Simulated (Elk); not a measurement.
# Cubic boron arsenide: the rise of the dielectric function from a bootstrap long-range kernel

## Problem

Cubic boron arsenide, BAs in the zinc-blende structure, is a semiconductor valued for carrying heat well. Anyone who reads a film thickness from its reflectance, or estimates the binding of a carrier to an impurity, needs its electronic dielectric function. The random-phase approximation (RPA) lets the electrons respond to the average Coulomb field but leaves out the attraction between an excited electron and its hole. A simple remedy adds an exchange-correlation kernel −α/q², with α fixed by the bootstrap condition

f_xc = ε⁻¹(0)/χ₀(0),

where χ₀ is the response of independent particles and ε(0) the static constant that is sought.

| quantity | symbol | value | unit | origin |
| --- | --- | --- | --- | --- |
| origin of the cell | cell | measured (diffraction) | – | structure |
| k-point mesh of the calculation | k | 11×11×11 | – | setting of the run |
| Lorentzian broadening of the spectrum | η | 0.15 | eV | setting of the run |
| least direct gap on the mesh, scissors shift included | E_g^dir | 3.257 | eV | computed [1] |
| scissors shift in both calculations | Δ | 0 | eV | chosen condition |
| static RPA dielectric constant with local fields | ε_RPA(0) | 9.587 | – | computed [2] |
| photon energy below the edge | E_b | 2.28 | eV | chosen condition |
| RPA ε₁ there | ε_RPA(E_b) | 11.61 | – | computed [2] |
| static constant without local fields (independent particles) | ε_IP(0) | 10.22 | – | computed [2] |

[1] Computed: Elk 11.2.3, DFT, LDA, all-electron APW+lo, Dirac cores, scalar-relativistic bands, ground state.

[2] Computed: Elk 11.2.3, DFT, LDA, all-electron APW+lo, Dirac cores, scalar-relativistic bands, linear-response TDDFT, optical limit.

Here "edge" means the least direct gap. The fundamental gap of BAs is indirect and smaller, so the real crystal absorbs weakly, with the help of phonons, already below this edge. The calculation contains vertical transitions only.

(a) Find how the kernel changes ε if it acts only on the long-wavelength element of the response, the head.

(b) Find the static constant and α, first with the independent-particle constant replaced by the RPA one, then with both kept.

(c) With the same α, find ε₁ and the refractive index at 2.28 eV.

(d) Decide whether this kernel can bind an exciton below the edge.

## Solution

### The kernel acting on the head

In atomic units, let v̄ be the Coulomb interaction without its long-range term v₀ = 4π/q². The response χ̄ and the macroscopic dielectric function obey

χ̄ = χ₀ + χ₀(v̄ + f_xc)χ̄

ε = 1 − v₀χ̄₀₀

All quantities are matrices in the reciprocal-lattice vectors G, and the index 00 marks the head. Multiplying by the inverse matrices gives

χ̄⁻¹ = χ₀⁻¹ − v̄ − f_xc = χ̄_RPA⁻¹ − f_xc

or, equivalently,

χ̄ = χ̄_RPA + χ̄_RPA f_xc χ̄.

The first approximation is to keep only the head of f_xc. The 00 element of the last equation then contains no other elements:

χ̄₀₀ = χ̄_RPA,₀₀ + χ̄_RPA,₀₀ f_xc χ̄₀₀

1/χ̄₀₀ = 1/χ̄_RPA,₀₀ − f_xc

The local fields of the RPA remain in χ̄_RPA,₀₀. Inserting χ̄₀₀ = −q²(ε − 1)/4π, its RPA counterpart and f_xc = −α/q², the factors q² cancel:

1/(ε − 1) = 1/(ε_RPA − 1) − α/4π

ε − 1 = (ε_RPA − 1)/[1 − (α/4π)(ε_RPA − 1)]

A positive α raises ε, and α = 0 returns the RPA.

### Closing the bootstrap condition

Write x = ε_RPA(0) − 1 and x₀ = ε_IP(0) − 1. Since χ₀(0) = −q²x₀/4π, the condition becomes

α/4π = 1/[ε(0) x₀].

Inserted in the static relation, this gives

1/(ε − 1) = 1/x − 1/(ε x₀)

x₀ε² − (x + x₀ + x x₀)ε + x = 0.

At ε = 1 the left side equals −x x₀, which is negative, so one root lies on each side of 1. The static constant is the larger root.

If x₀ is replaced by x, the equation reduces to (ε − 1)² = xε, with the root

ε⁽¹⁾(0) = 1 + x/2 + √(x²/4 + x).

### Static values

The two susceptibilities are

x = 9.587 − 1 = 8.587

x₀ = 10.22 − 1 = 9.220

The simpler closure gives

ε⁽¹⁾(0) = 1 + 8.587/2 + √(8.587²/4 + 8.587) = 1 + 8.587/2 + √27.02 = 1 + 8.587/2 + 5.198 = 10.49

With both constants kept, the linear coefficient is

b = x + x₀ + x x₀ = 8.587 + 9.220 + 8.587 × 9.220 = 96.98

and the larger root follows:

ε(0) = [b + √(b² − 4x x₀)]/(2x₀)

= [96.98 + √(96.98² − 316.7)]/(2 × 9.220)

= (96.98 + √9088)/(2 × 9.220) = (96.98 + 95.33)/(2 × 9.220) = 10.43

The strength of the kernel and the rise over the RPA are

α = 4π/[ε(0) x₀] = 4π/(10.43 × 9.220) = 0.131

δε = 10.43 − 9.587 = 0.843

### Below the direct edge

The second approximation is to use the static α at finite photon energy. The third is to neglect ε₂, which below the direct edge comes only from the broadening. At 2.28 eV,

(α/4π)(ε_RPA − 1) = 0.131 × (11.61 − 1)/4π = 1.390/4π = 0.1106

ε(E_b) = 1 + (11.61 − 1)/(1 − 0.1106) = 1 + (11.61 − 1)/0.8894 = 12.93

n(E_b) = √12.93 = 3.596

The rise here, 12.93 less 11.61, is about 1.3, more than at zero frequency, because the RPA response on which the kernel acts is itself larger.

### The condition for a bound exciton

A bound state would appear as a pole of ε below the edge, where the denominator vanishes:

ε_c = 1 + 4π/α = 1 + 4π/0.131 = 96.9

At 2.28 eV the RPA value is about eight times too small. Nearer the edge it grows, but at a three-dimensional band edge ε₁ has a cusp of finite height and no divergence. A kernel this weak should therefore bind nothing. That is a limit of the kernel and no evidence against excitons in BAs: the true screened Coulomb attraction supports a series of weakly bound states, which a single static α cannot give.

### Comparison with the full matrix solution

| quantity | estimate | reference | unit | estimate less reference |
| --- | --- | --- | --- | --- |
| static constant, against the full matrix solution with the kernel on all reciprocal-lattice vectors | 10.43 | 10.38 (a) | – | +0.050 (+0.5 %) |
| static constant with ε₀ ≈ ε_RPA, same reference | 10.49 | 10.38 (a) | – | +0.11 (+1.1 %) |
| rise over the RPA | 0.843 | 0.788 (a) | – | +0.055 (+7.0 %) |
| ε₁ below the edge | 12.93 | 12.84 (a) | – | +0.090 (+0.7 %) |

(a) Full calculation, as in [2].

The reference is a computed one, linear-response TDDFT on the same LDA ground state, with the kernel on all reciprocal-lattice vectors. The close match of ε itself flatters the closed form, since most of ε is the RPA input. The fair test is the rise, which is 7 % too large at zero frequency. At 2.28 eV the full rise, 12.84 less 11.61, is about 1.2, and the closed form exceeds it by a similar fraction.

The treatment of the finite vectors G is what separates the two calculations. To first order, the omitted elements change the head by

δχ̄₀₀ = Σ χ̄_RPA,₀G f_GG′ χ̄_RPA,G′₀.

A diagonal element with G = G′ ≠ 0 contributes f_GG |χ̄_RPA,₀G|². As f_GG is negative, this weakens the local fields and raises ε. Omitting it alone would leave the closed form too low, whereas it is too high. The elements that couple the head to finite G act the other way. In the bootstrap matrix f_0G is proportional to ε⁻¹_0G, which has the sign of χ̄_0G, divided by the negative χ₀. Since χ̄_RPA,₀₀ is negative too, the terms χ̄_RPA,₀₀ f_0G χ̄_RPA,G₀ are positive and lower ε. The excess of the closed form suggests that these terms outweigh the diagonal ones. This is an argument from signs to first order.

### What the rise depends on

Multiplying the static relation by x(ε − 1) and rearranging gives

δε = (x/x₀)(1 − 1/ε).

The rise is thus set mainly by the bootstrap condition and only weakly by the material. LDA makes the direct gap too small and so tends to make ε_RPA too large. If x and x₀ shrink in proportion until ε is one unit lower, δε changes by only about 0.01. The total of 10.43 carries the full LDA error and should not be taken as the constant of the real crystal.

For BAs, then, the kernel adds about 0.8 to the static constant, or 8 to 9 %, and 1.2 to 1.3 at 2.28 eV, or about 11 %.

## Rule of thumb

**For a semiconductor with a dielectric constant near ten, the bootstrap kernel adds a little less than one unit to the static RPA value.** In the head-only form the rise stays below x/x₀, which is 0.931 here, and stronger local fields reduce it further. Below the direct edge it grows roughly as (ε_RPA − 1)², as long as (α/4π)(ε_RPA − 1) is small compared with 1. The rule says nothing about bound excitons.

Wall times in the study that this comes from, which may hold more runs than are used here (Elk, BAs, 2 atoms, k-mesh 11×11×11), all on 4 threads of Arm Neoverse V1, shared host:

| run | level | local-field cutoff | runs | wall time |
| --- | --- | --- | --- | --- |
| SCF | LDA, LAPW | – | 1 | 15 s |
| – | LDA, LAPW | 2 1/bohr | 2 | 91 s each |
| SCF | PBE, LAPW | – | 1 | 16 s |
| SCF | mBJ, LAPW | – | 1 | 37 s |
| SCF | mBJ, LAPW, spin-orbit | – | 1 | 38 s |

[Starting structures of one or more of these runs were taken from the Crystallography Open Database.]
